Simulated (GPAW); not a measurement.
# Se K edge of TaSe2 (R-3m): cell size and cost

How large a supercell does the Se K edge of TaSe2 (R-3m) need, and what does it cost? The absorber has 3 Ta at 2.55 Å (pyramidal, site symmetry 3m).

The runs were made apart and are set side by side; the one with the holes farthest apart serves as the reference. All curves get a further Gaussian of 1.5 eV full width, so that line shapes and meshes matter less.

The database entry behind the starting cell has ideal inner coordinates that were not refined, so it need not match the best structure at ambient conditions.

**1. Cost and result by level**

| run | hole distance (Å) | k mesh | core time | raw zero (eV) | zero less the added terms (eV) | r.m.s. from the reference after the best shift (%) |
| --- | --- | --- | --- | --- | --- | --- |
| GPAW LDA, 9 atoms | 6.0 | 4×4×4 | 5.2 min | 12670.9 | - | 2 |
| GPAW LDA, 12 atoms | 6.9 | 4×4×4 | 17 min | 12670.9 | - | - |

Times are from shared hosts.

```
E (eV)  GPAW LDA, 9 atoms  GPAW LDA, 12 atoms
 -2.00               0.04                0.03
 -1.25               0.13                0.12
 -0.50               0.32                0.31
  0.25               0.57                0.56
  1.00               0.78                0.77
  1.75               0.90                0.89
  2.50               0.99                0.98
  3.25               1.09                1.08
  4.00               1.12                1.12
  4.75               1.08                1.09
  5.50               1.02                1.05
  6.25               1.00                1.03
  7.00               1.03                1.05
  7.75               1.12                1.11
  8.50               1.24                1.20
  9.25               1.34                1.30
 10.00               1.39                1.37
 10.75               1.36                1.36
 11.50               1.26                1.28
 12.25               1.10                1.14
 13.00               0.95                0.99
 13.75               0.86                0.87
 14.50               0.82                0.82
 15.25               0.82                0.80
 16.00               0.82                0.81
 16.75               0.81                0.82
 17.50               0.80                0.81
 18.25               0.80                0.80
 19.00               0.81                0.79
 19.75               0.84                0.82
 20.50               0.86                0.86
 21.25               0.88                0.90
 22.00               0.88                0.92
 22.75               0.87                0.90
 23.50               0.86                0.87
 24.25               0.85                0.85
 25.00               0.86                0.86
 25.75               0.89                0.89
 26.50               0.92                0.93
 27.25               0.94                0.95
 28.00               0.96                0.96
 28.75               0.97                0.96
 29.50               0.99                0.97
 30.25               1.01                1.00
 31.00               1.04                1.05
 31.75               1.06                1.08
```

**2. Reading**

The smallest cell differs from the reference by 2 % r.m.s. after a shift of 0.2 eV at 0.31 of its cost, so it already gives the shape. Its highest intensity below 24 eV lies at 10.2 eV against 10.4 eV. Whether the reference itself is converged wasn't tested.

The script folds with a Gaussian, whereas the core hole's own line is a Lorentzian, so the onset is too steep and the first peak too high. Lifetime broadening is put in by hand, and intensities beyond about 20 eV depend on it. An odd electron count makes a spin-paired run metallic (right for a metal, not for a magnetic or distorted insulator) in TaSe2 (R-3m) and TaSe2 (R-3m). Some cells keep the holes under 6.5 Å apart, so shapes are probably not fully converged. The structures are entries of the Crystallography Open Database, used as given.

Wall times in the study that this comes from, which may hold more runs than are used here (GPAW, LDA, TaSe2), on shared hosts:

| run | atoms | k-mesh | cutoff | spectrum's k-mesh | empty bands | core hole | hardware | wall time |
| --- | --- | --- | --- | --- | --- | --- | --- | --- |
| SCF | 3 | 8×8×8 | 430 eV | – | – | – | 4 MPI ranks of Intel Xeon Platinum 8559C (Emerald Rapids) | 68 s |
| SCF | 12 | 3×3×3 | 430 eV | – | – | – | 4 MPI ranks of Intel Xeon Platinum 8559C (Emerald Rapids) | 37 s |
| core-level spectrum | 12 | 3×3×3 | 430 eV | 4×4×4 | 178 | XCH | 4 MPI ranks of Intel Xeon Platinum 8559C (Emerald Rapids) | 4.3 min |
| SCF | 12 | 3×3×3 | 600 eV | – | – | – | 4 MPI ranks of Intel Xeon Platinum 8559C (Emerald Rapids) | 48 s |
| SCF | 3 | 8×8×8 | 430 eV | – | – | – | 4 MPI ranks of AMD EPYC 9R14 (Zen 4) | 37 s |
| SCF | 9 | 4×4×3 | 430 eV | – | – | – | 4 MPI ranks of AMD EPYC 9R14 (Zen 4) | 19 s |
| core-level spectrum | 9 | 4×4×3 | 430 eV | 4×4×4 | 135 | XCH | 4 MPI ranks of AMD EPYC 9R14 (Zen 4) | 79 s |

[Logs are printed without paths, hosts, clocks, repeated set-up lines and the standing remarks that a program may print on its own settings, such as how far it seeks lower states.]

[Hosts, paths, dates, database ids (printed as entryN), source tags and the programs' standing remarks are cut or masked in the printed files.]
